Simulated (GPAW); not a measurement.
# Bands by layer and vacuum level of the (110) face of hcp Be (28-atom slab), part 4 of 5

How far below the vacuum do the levels of the (110) face of hcp Be (28-atom slab) lie, and where along the normal do they sit?

GPAW 26.7.0; DFT, PBEsol, PAW datasets of GPAW, plane waves, scalar-relativistic.

So far, work function, upper face (eV): step 2 (relaxation) 3.98; step 3 (bands by layer) 4.02.

### 4. Before relaxation

The unrelaxed cell shows how much of the result comes from relaxation.

run.py

```python
import json
import numpy as np
from ase import Atoms
from ase.parallel import paropen
from gpaw import GPAW, PW, FermiDirac, Mixer, MixerDif, setup_paths

setup_paths.insert(0, '.')
atoms = Atoms(['Be', 'Be', 'Be', 'Be', 'Be', 'Be', 'Be', 'Be', 'Be', 'Be', 'Be', 'Be', 'Be', 'Be', 'Be', 'Be', 'Be', 'Be', 'Be', 'Be', 'Be', 'Be', 'Be', 'Be', 'Be', 'Be', 'Be', 'Be'],
              cell=[[3.5842, 0.0, 0.0], [0.0, 3.958256, 0.0], [0.0, 0.0, 28.85445]],
              scaled_positions=[[0.75, 0.333333, 0.757403], [0.25, 0.666667, 0.757403], [0.75, 0.833333, 0.717803], [0.25, 0.166667, 0.717803], [0.75, 0.333333, 0.678202], [0.25, 0.666667, 0.678202], [0.75, 0.833333, 0.638602], [0.25, 0.166667, 0.638602], [0.75, 0.333333, 0.599001], [0.25, 0.666667, 0.599001], [0.75, 0.833333, 0.559401], [0.25, 0.166667, 0.559401], [0.75, 0.333333, 0.5198], [0.25, 0.666667, 0.5198], [0.75, 0.833333, 0.4802], [0.25, 0.166667, 0.4802], [0.75, 0.333333, 0.440599], [0.25, 0.666667, 0.440599], [0.75, 0.833333, 0.400999], [0.25, 0.166667, 0.400999], [0.75, 0.333333, 0.361398], [0.25, 0.666667, 0.361398], [0.75, 0.833333, 0.321798], [0.25, 0.166667, 0.321798], [0.75, 0.333333, 0.282197], [0.25, 0.666667, 0.282197], [0.75, 0.833333, 0.242597], [0.25, 0.166667, 0.242597]],
              pbc=(True, True, True))
params = dict(mode=PW(420),
              xc='PBEsol',
              kpts={'size': (10, 10, 1), 'gamma': True},
              occupations=FermiDirac(0.05),
              nbands=-20,
              maxiter=200,
              txt='gs.txt',
              mixer=Mixer(0.05, 8, 80))
atoms.calc = calc = GPAW(**params)
atoms.get_potential_energy()
ef = calc.get_fermi_level()
nk, ns = len(calc.get_ibz_k_points()), calc.get_number_of_spins()
out = dict(free=atoms.get_potential_energy(force_consistent=True), ef=ef, nel=calc.get_number_of_electrons(), cell=atoms.cell[:], frac=atoms.get_scaled_positions(wrap=False),
           eig=[[calc.get_eigenvalues(k, s) for k in range(nk)] for s in range(ns)], forces=atoms.get_forces(apply_constraint=False))
out['v'] = calc.get_electrostatic_potential().mean(axis=(0, 1))
out['site_potential'] = calc.get_atomic_electrostatic_potentials()
dos = calc.dos(shift_fermi_level=False)
e = ef + np.arange(-30, 12, 0.05)
out['e'], out['dos'] = e - ef, dos.raw_dos(e, width=0.15)
kpts = [[0.5, 0.0, 0.0], [0.45, 0.0, 0.0], [0.4, 0.0, 0.0], [0.35, 0.0, 0.0], ..., [0.5, 0.0625, 0.0]]  # list cut here
bands = calc.fixed_density(kpts=kpts, symmetry='off', txt='bands.txt', convergence={'bands': -5})
out['band_e'] = [[bands.get_eigenvalues(k, s) for k in range(len(kpts))] for s in range(ns)]
bands.write('bands.gpw', mode='all')
with paropen('out.json', 'w') as f:
    json.dump(out, f, default=lambda a: a.tolist())
```

On the command line:

```sh
$ gpaw-setup -f PBEsol Be > setup.log
$ OMP_NUM_THREADS=1 mpirun -n 4 gpaw python run.py > run.log
```

Log:

```text
__  _  _
 | _ |_)|_||  |
 |__||  | ||/\| - 26.7.0

units:  Angstrom and eV
cores:  4
OpenMP: True

Versions:

Paths:

Git-hashes:

OMP_NUM_THREADS: 1

Environment variables:
  GPAW_CPUPY:          False
  GPAW_DEBUG:          False
  GPAW_MPI_BACKEND:    cgpaw
  GPAW_MPI_OPTIONS:    None
  GPAW_NO_C_EXTENSION: False
  GPAW_NO_GPU_MPI:     False
  GPAW_TRACE:          False
  GPAW_USE_GPUS:       False

Input parameters:
  mode=PW(ecut=420.0),
  kpts=MonkhorstPack(size=(10, 10, 1), gamma=True),
  maxiter=200,
  mixer=Pulay(name='pulay', nmaxold=8, beta=0.05, weight=80, sigma=0.015, g_ss=None),
  nbands=-20,
  occupations=Occupations(name='fermi-dirac', width=0.05, fixmagmom=False),
  xc=XC(name='PBEsol')

Diagonalizing LCAO Hamiltonian
Converting LCAO to pw mode
   .--------.
  /|        |
 * |        |
 | |        |
 | |        |
 | |        |
 | |        |
 | |        |
 | |        |
 | | Be     |
 | |    Bee |
 | |        |
 | |Bee     |
 | |    Bee |
 | |Be      |
 | | Be Be  |
 | |     Be |
 | |Bee     |
 | |    Be  |
 | |     Be |
 | |Bee     |
 | |    Bee |
 | |        |
 | |Bee     |
 | |    Bee |
 | |Be      |
 | | Be Be  |
 | |     Be |
 | |Be      |
 | |        |
 | |        |
 | |        |
 | |        |
 | |        |
 | |        |
 | .--------.
 |/        /
 *--------*

Atoms  # Å, Bohr magnetons
|    | symbol |        x |        y |         z |    initial magnetic moments |
|----|--------|----------|----------|-----------|-----------------------------|
|  0 |     Be | 2.688150 | 1.319417 | 21.854447 | ( 0.0000,  0.0000,  0.0000) |
|  1 |     Be | 0.896050 | 2.638839 | 21.854447 | ( 0.0000,  0.0000,  0.0000) |
|  2 |     Be | 2.688150 | 3.298545 | 20.711811 | ( 0.0000,  0.0000,  0.0000) |
|  3 |     Be | 0.896050 | 0.659711 | 20.711811 | ( 0.0000,  0.0000,  0.0000) |
|  4 |     Be | 2.688150 | 1.319417 | 19.569146 | ( 0.0000,  0.0000,  0.0000) |
|  5 |     Be | 0.896050 | 2.638839 | 19.569146 | ( 0.0000,  0.0000,  0.0000) |
|  6 |     Be | 2.688150 | 3.298545 | 18.426509 | ( 0.0000,  0.0000,  0.0000) |
|  7 |     Be | 0.896050 | 0.659711 | 18.426509 | ( 0.0000,  0.0000,  0.0000) |
|  8 |     Be | 2.688150 | 1.319417 | 17.283844 | ( 0.0000,  0.0000,  0.0000) |
|  9 |     Be | 0.896050 | 2.638839 | 17.283844 | ( 0.0000,  0.0000,  0.0000) |
| 10 |     Be | 2.688150 | 3.298545 | 16.141208 | ( 0.0000,  0.0000,  0.0000) |
| 11 |     Be | 0.896050 | 0.659711 | 16.141208 | ( 0.0000,  0.0000,  0.0000) |
| 12 |     Be | 2.688150 | 1.319417 | 14.998543 | ( 0.0000,  0.0000,  0.0000) |
| 13 |     Be | 0.896050 | 2.638839 | 14.998543 | ( 0.0000,  0.0000,  0.0000) |
| 14 |     Be | 2.688150 | 3.298545 | 13.855907 | ( 0.0000,  0.0000,  0.0000) |
| 15 |     Be | 0.896050 | 0.659711 | 13.855907 | ( 0.0000,  0.0000,  0.0000) |
[...]
| 20 |     Be | 2.688150 | 1.319417 | 10.427941 | ( 0.0000,  0.0000,  0.0000) |
| 21 |     Be | 0.896050 | 2.638839 | 10.427941 | ( 0.0000,  0.0000,  0.0000) |
| 22 |     Be | 2.688150 | 3.298545 |  9.285304 | ( 0.0000,  0.0000,  0.0000) |
| 23 |     Be | 0.896050 | 0.659711 |  9.285304 | ( 0.0000,  0.0000,  0.0000) |
| 24 |     Be | 2.688150 | 1.319417 |  8.142639 | ( 0.0000,  0.0000,  0.0000) |
| 25 |     Be | 0.896050 | 2.638839 |  8.142639 | ( 0.0000,  0.0000,  0.0000) |
| 26 |     Be | 2.688150 | 3.298545 |  7.000003 | ( 0.0000,  0.0000,  0.0000) |
| 27 |     Be | 0.896050 | 0.659711 |  7.000003 | ( 0.0000,  0.0000,  0.0000) |

Unit cell  # Å
| periodic |        x |        y |         z |   lengths |    angles |
|----------|----------|----------|-----------|-----------|-----------|
|      yes | 3.584200 | 0.000000 |  0.000000 |  3.584200 | 90.000000 |
|      yes | 0.000000 | 3.958256 |  0.000000 |  3.958256 | 90.000000 |
|      yes | 0.000000 | 0.000000 | 28.854450 | 28.854450 | 90.000000 |

Number of symmetries: 2
Symmetry operations  # r_c * U_cc + t_c -> r_c
|   | kind |            matrix            |
|---|------|------------------------------|
| 0 |  E   |  1, 0, 0,  0, 1, 0,  0, 0, 1 |
| 1 |  C2  | -1, 0, 0,  0,-1, 0,  0, 0, 1 |

BZ-sampling:
  Number of BZ points: 100
  Number of IBZ points: 52

  Monkhorst-Pack size: [10, 10, 1]
  Monkhorst-Pack shift: [0.05, 0.05, 0.0]

K-points  # in reciprocal-cell coordinates
|     |                                coordinates |     weight |
|-----|--------------------------------------------|------------|
|   0 | (  0.00000000,   0.00000000,   0.00000000) | 0.01000000 |
|   1 | (  0.00000000,   0.10000000,   0.00000000) | 0.02000000 |
|   2 | (  0.00000000,   0.20000000,   0.00000000) | 0.02000000 |
|   3 | (  0.00000000,   0.30000000,   0.00000000) | 0.02000000 |
|   4 | (  0.00000000,   0.40000000,   0.00000000) | 0.02000000 |
|   5 | (  0.00000000,   0.50000000,   0.00000000) | 0.01000000 |
|   6 | (  0.10000000,  -0.40000000,   0.00000000) | 0.02000000 |
|   7 | (  0.10000000,  -0.30000000,   0.00000000) | 0.02000000 |
|   8 | (  0.10000000,  -0.20000000,   0.00000000) | 0.02000000 |
|   9 | (  0.10000000,  -0.10000000,   0.00000000) | 0.02000000 |
| ... |                                            |            |
|  51 | (  0.50000000,   0.50000000,   0.00000000) | 0.01000000 |

Plane wave coefficients: 8086
Cutoff: 420.0 eV

Spin-components: 1 (collinear spins)
Bands:           48
Projectors:      140
Spin-degeneracy: 2
Datatype:        complex128

  Storage: CPU
  Wave functions: 317_371_392 bytes (79_342_848 per core)
  Projectors: 277_699_968 bytes (69_424_992 per core)

Parallelization:
  kpt:    4
  domain: 1
  band:   1

Density:
  Valence electrons: 56.0
  Components: 1
  Grid points: [ 18  20 140]
  Charge: 0.0  # |e|

Potential:
  Grid points: [ 18  20 140]

species:
  Be:
    name:    Beryllium
    Z:       4.0
    valence: 2
    core:    2
    charge:  0.0  # [|e|]
    compensation charges:
      type: gauss
      rc: 0.25  # [Å]
      lmax: 2
    cutoffs:
      filter: 1.42  # [Å]
      core: 1.77  # [Å]
    projectors
    | kind |    occ | energy [eV] | rcut [Å] |
    |------|--------|-------------|----------|
    |   2s |  2.000 |      -5.543 |    0.794 |
    |   2p |  0.000 |      -1.968 |    0.794 |
    |    s |        |      21.668 |    0.794 |
    |    p |        |      25.243 |    0.794 |
    |    d |        |       0.000 |    0.794 |

    Using partial waves for Be as LCAO basis

Reference energy: -11074.743021  # eV

eigensolver:
  PPCG
  Converge bands: occupied
  niter=2

density mixing:
  Pulay-Mixer
  Linear mixing parameters: 0.05
  Old densities: 8
  Fourier metric: weight=80, sigma=0.015

occupation numbers:
  Fermi-Dirac:
    width: 0.0500  # eV

poisson solver:
  ecut: 3360.0  # eV

xc functional:
  name: PBEsol with 2 nearest neighbor stencil

Initialization done in: 4.602 s

convergence criteria:
- Maximum [total energy] change in last 3 cyles: 0.0005 eV / valence electron
- Maximum integral of absolute [dens]ity change: 0.0001 electrons / valence electron
- Maximum integral of absolute [eigenst]ate change: 4e-08 eV^2 / valence electron
maximum number of iterations: 200

SCF iterations
|iter     |     time |      energy | eigst |  dens |
|---------|----------|-------------|-------|-------|
|iter:   1|       0s | -109.315021 | +0.18 |       |
|iter:   2|       4s | -108.046316 | -1.15 | -1.04 |
|iter:   3|       7s | -107.580395 | -2.59 | -1.10 |
|iter:   4|      11s | -106.990257 | -2.18 | -1.15 |
|iter:   5|      15s | -106.920638 | -2.64 | -1.29 |
|iter:   6|      19s | -106.983288 | -3.13 | -1.49 |
|iter:   7|      22s | -107.018629 | -3.21 | -1.65 |
|iter:   8|      26s | -107.012547 | -4.35 | -1.96 |
|iter:   9|      30s | -107.035752c| -4.00 | -1.97 |
|iter:  10|      33s | -107.035165c| -5.30 | -2.56 |
|iter:  11|      37s | -107.034925c| -4.87 | -2.61 |
|iter:  12|      41s | -107.034913c| -6.17 | -3.16 |
|iter:  13|      44s | -107.034961c| -6.87 | -3.24 |
|iter:  14|      48s | -107.034998c| -6.72 | -3.44 |
|iter:  15|      52s | -107.034998c| -7.63c| -3.86 |
|iter:  16|      56s | -107.034998c| -7.99c| -3.91 |
|iter:  17|      58s | -107.034998c| -8.00c| -4.18c|

Converged in 17 steps
SCF loop duration: 61.308 s (3.606 s/step)
Energy contributions relative to reference atoms: (reference = -11074.743021)

Energy contributions:
  Kinetic:          65.380295
  Coulomb:         -24.425916
  Zero:             -0.003694
  External:          0.000000
  Xc:             -147.976543
  Entropy:          -0.018280
  Spinorbit:         0.000000
  ----------------------------
  Free energy:    -107.044139
  Extrapolated:   -107.034998

dipole moment: (0.000132, 0.000146, 0.001065)  # |e|*Ang

Fermi level: 2.293
Eigenvalues  # (at kpt = [0.000, 0.000, 0.000])
| band index |      eig [eV] | occ [0-2] |
|------------|---------------|-----------|
|          0 |        -8.807 |     2.000 |
|        ... |               |           |
|         19 |         0.057 |     2.000 |
|         20 |         0.099 |     2.000 |
|         21 |         0.719 |     2.000 |
|         22 |         0.750 |     2.000 |
|         23 |         1.144 |     2.000 |
|         24 |         1.382 |     2.000 |
|         25 |         1.502 |     2.000 |
|         26 |         2.164 |     1.860 |
|         27 |         2.303 |     0.902 |
|         28 |         2.432 |     0.118 |
|         29 |         3.041 |     0.000 |
|         30 |         3.083 |     0.000 |
|         31 |         3.428 |     0.000 |
|         32 |         3.547 |     0.000 |
|         33 |         3.548 |     0.000 |
|         34 |         3.611 |     0.000 |
|        ... |               |           |
|         47 |         7.066 |     0.000 |

No gap
No difference between direct/indirect transitions

Forces  # eV/Ang
|        x |        y |        z |
|----------|----------|----------|
| -0.00000 | -0.15480 | -0.60298 |  # Be   0
|  0.00000 |  0.15480 | -0.60298 |  # Be   1
| -0.00000 |  0.08622 |  0.30259 |  # Be   2
|  0.00000 | -0.08622 |  0.30259 |  # Be   3
| -0.00000 |  0.06455 |  0.21918 |  # Be   4
|  0.00000 | -0.06455 |  0.21918 |  # Be   5
|  0.00000 | -0.03164 | -0.03538 |  # Be   6
| -0.00000 |  0.03164 | -0.03538 |  # Be   7
| -0.00000 |  0.02329 | -0.06445 |  # Be   8
|  0.00000 | -0.02329 | -0.06445 |  # Be   9
|  0.00000 | -0.00211 |  0.02935 |  # Be  10
| -0.00000 |  0.00211 |  0.02935 |  # Be  11
|  0.00000 | -0.00665 |  0.04685 |  # Be  12
| -0.00000 |  0.00665 |  0.04685 |  # Be  13
| -0.00000 | -0.00665 | -0.04685 |  # Be  14
|  0.00000 |  0.00665 | -0.04685 |  # Be  15
[...]
| -0.00000 | -0.03164 |  0.03538 |  # Be  20
|  0.00000 |  0.03164 |  0.03538 |  # Be  21
|  0.00000 |  0.06455 | -0.21918 |  # Be  22
| -0.00000 | -0.06455 | -0.21918 |  # Be  23
|  0.00000 |  0.08622 | -0.30259 |  # Be  24
| -0.00000 | -0.08622 | -0.30259 |  # Be  25
|  0.00000 | -0.15480 |  0.60298 |  # Be  26
| -0.00000 |  0.15480 |  0.60298 |  # Be  27

Force computation time: 1.265  # s
```

The job ended after 1.8 min (4 MPI ranks of AMD EPYC 9R45, shared host).

Numbers from this step:

- free energy: -107.0441 eV
- Fermi energy: 2.293 eV
- work function, upper face: 4.003 eV
- work function, lower face: 4.003 eV
- DOS at the Fermi level: 2.222 states/eV/cell

A(k,E), total over k along the path and E. Zero: Fermi level.

Ten even steps from '0' (0.2 eV⁻¹) to '9' (10.5 eV⁻¹), each cell a mean:
```
2101632634433331321136121000000016112
1126321352123224212284433443434432821
2486320033123653232652111122222224552
9841111125866786888633322110000011379
4421111124454457545422222334444545544
3211111221224345442000001111111000023
0111124234332345433200000000000000000
0022332332223431344420000000000000000
3333333233343321233342000000000000023
5434443434333223235544300000000000445
2343434343334221233444441000000025332
3444343444441233321144435432123542333
5444444344433122212226553234443235555
3442223443333321000001433432123443443
2114333223333211100000355434544456532
1110233443221111112222244354345444111
1112112322232110010000016535453562111
2111222000002112111112221563546511122
0211122110002221112211012356465322100
2112210000000111211112221247674211222
1221211000000032112211122234843122211
2222000011111002211222212334243321112
```
Columns: k along the path (Å⁻¹) from 0 to 3.34 (not evenly spaced); rows upwards: E (eV) from -7.7 to 3.07.

Peaks of A(k,E) at the labelled points: for each region the eleven nearest the zero at most, each over 6 % of that point's highest, and the highest may be left out; weight and spread sum the levels within three half widths or 0.3 eV, so near peaks share levels. Peaks of the spectral function, the first 40 of 121 rows:

```
point  weight on  E (eV)  A (1/eV)  weight near the peak  rms spread of levels (eV)
    X      total    -4.2     4.719                     2                          0
    X      total   -3.44     5.497                     4                      0.207
    X      total   -2.98     8.803                     4                      0.042
    X      total    -2.4     5.378                     2                          0
    X      total   -1.68     7.322                     4                      0.079
    X      total   -1.08      5.02                     2                          0
    X      total    0.46     5.412                     4                      0.187
    X      total    0.82     6.084                     4                      0.187
    X      total    1.34     12.42                     8                        0.1
    X      total    1.46     12.35                     8                        0.1
    X      total    2.72      4.58                     2                          0
    X        top   -6.44     0.996                 0.439                          0
    X        top   -5.38     1.002                 0.443                          0
    X        top    -4.2     1.163                 0.508                          0
    X        top   -2.98     1.984                 0.921                      0.041
    X        top    -2.4     1.449                  0.56                          0
    X        top   -1.66     1.916                 1.046                      0.079
    X        top   -1.08     1.245                 0.494                          0
    X        top    0.46     1.208                 0.918                      0.187
    X        top    0.82     1.409                 0.918                      0.187
    X        top    1.32     2.671                 1.607                      0.099
    X        top    2.72     1.217                 0.536                          0
    X     middle    -4.2     1.782                 0.744                          0
    X     middle   -3.44     3.188                  1.82                      0.184
    X     middle   -2.98     2.636                 1.111                      0.042
    X     middle    -2.4     1.715                 0.628                          0
    X     middle   -1.66     2.524                 1.383                      0.079
    X     middle   -1.08     1.497                 0.576                          0
    X     middle    0.46     1.824                 1.449                      0.186
    X     middle    0.82     2.341                 1.449                      0.186
    X     middle    1.36     4.603                 2.962                      0.098
    X     middle    1.46     4.635                 2.962                      0.098
    X     middle    2.72     1.651                 0.726                          0
    Γ      total   -4.22     3.876                     3                      0.264
    Γ      total   -3.76     6.039                     4                      0.222
    Γ      total   -3.02     5.883                     4                       0.16
    Γ      total   -2.24     6.221                     3                      0.073
    Γ      total   -1.56     5.206                     3                      0.194
    Γ      total   -1.12     3.998                     4                      0.287
    Γ      total   -0.88     4.767                     3                      0.149
```

The planar mean, electrostatic potential oscillates, so the rows of the table below give means over windows of 1.13 Å about each position, cut where the curve ends. Its maxima inside the range that stand out by 2 % of the span (Å: eV): 7.5: -5.17, 8.8: -5.37, 9.9: -5.43, 11.0: -5.44, 12.2: -5.44, 13.3: -5.44, 14.4: -5.44, 15.6: -5.44, 16.7: -5.44, 17.8: -5.44, 19.0: -5.43, 20.1: -5.37, 21.3: -5.17. Its minima: 7.0: -8.68, 8.1: -9.02, 9.3: -9.25, 10.4: -9.29, 11.5: -9.26, 12.7: -9.25, 13.8: -9.24, 15.0: -9.24, 16.2: -9.25, 17.3: -9.26, 18.4: -9.29, 19.6: -9.25, 20.7: -9.02, 21.8: -8.68.

From the Fermi level. Planar mean, electrostatic potential against z; means over each step:

z (Å), planar mean, electrostatic potential (eV) and a bar from the least value:
```
     0.56       4.00 ##############################
     1.69       4.00 ##############################
     2.82       4.00 ##############################
     3.95       3.98 ##############################
     5.08       3.67 #############################
     6.21      -0.29 ###################
     7.34      -6.77 #
     8.47      -7.06 #
     9.60      -7.21 
    10.73      -7.24 
    11.86      -7.25 
    12.99      -7.25 
    14.12      -7.27 
    15.25      -7.27 
    16.38      -7.25 
    17.52      -7.25 
    18.64      -7.24 
    19.77      -7.18 
    20.90      -6.98 #
    22.04      -5.38 #####
    23.16       2.62 ##########################
    24.29       3.91 ##############################
    25.43       4.00 ##############################
    26.55       4.00 ##############################
    27.68       4.00 ##############################
```

The DOS has structure finer than the step of the table below, so its rows give means over 0.5 eV, whole bins alone (the curve runs from -12.4 to 2.8 eV). Peaks (eV: height): -5.40: 7.29, -4.20: 8.06, -2.90: 9.42, 0.90: 8.71, 2.20: 11.9.

The DOS by E, zero at the Fermi level; means over each step:

```
E (eV)  DOS (states/eV/cell)
 -12.0                     0
 -11.5                0.0110
 -11.0                 0.641
 -10.5                  1.59
 -10.0                  2.28
  -9.5                  2.81
  -9.0                  3.20
  -8.5                  3.76
  -8.0                  4.02
  -7.5                  4.53
  -7.0                  5.00
  -6.5                  5.02
  -6.0                  5.74
  -5.5                  6.31
  -5.0                  6.12
  -4.5                  7.28
  -4.0                  7.57
  -3.5                  6.92
  -3.0                  8.10
  -2.5                  8.65
  -2.0                  7.34
  -1.5                  6.77
  -1.0                  3.95
  -0.5                  3.23
   0.0                  2.34
   0.5                  3.64
   1.0                  8.06
   1.5                  7.70
   2.0                  10.1
   2.5                  9.13
```

Levels are drawn here with a half width of 0.15 eV, so heights of A(k,E) don't compare between steps with other widths.

Side by side:

```
                               quantity  this run  base run  difference
         work function, upper face (eV)    4.0034    4.0176     -0.0142
         work function, lower face (eV)    4.0034    4.0176     -0.0142
DOS at the Fermi level (states/eV/cell)     2.222     3.156      -0.934
```

[end of part 4 of 5]

[Logs are printed without paths, hosts, clocks, repeated set-up lines and the standing remarks that a program may print on its own settings, such as how far it seeks lower states.]

[Hosts, paths, dates, database ids (printed as entryN), source tags and the programs' standing remarks are cut or masked in the printed files.]

[Maps of the electrostatic potential energy from the unnamed code leave out the sawtooth potential of an applied field or a dipole correction, so their vacuum need not be flat; work functions include it.]
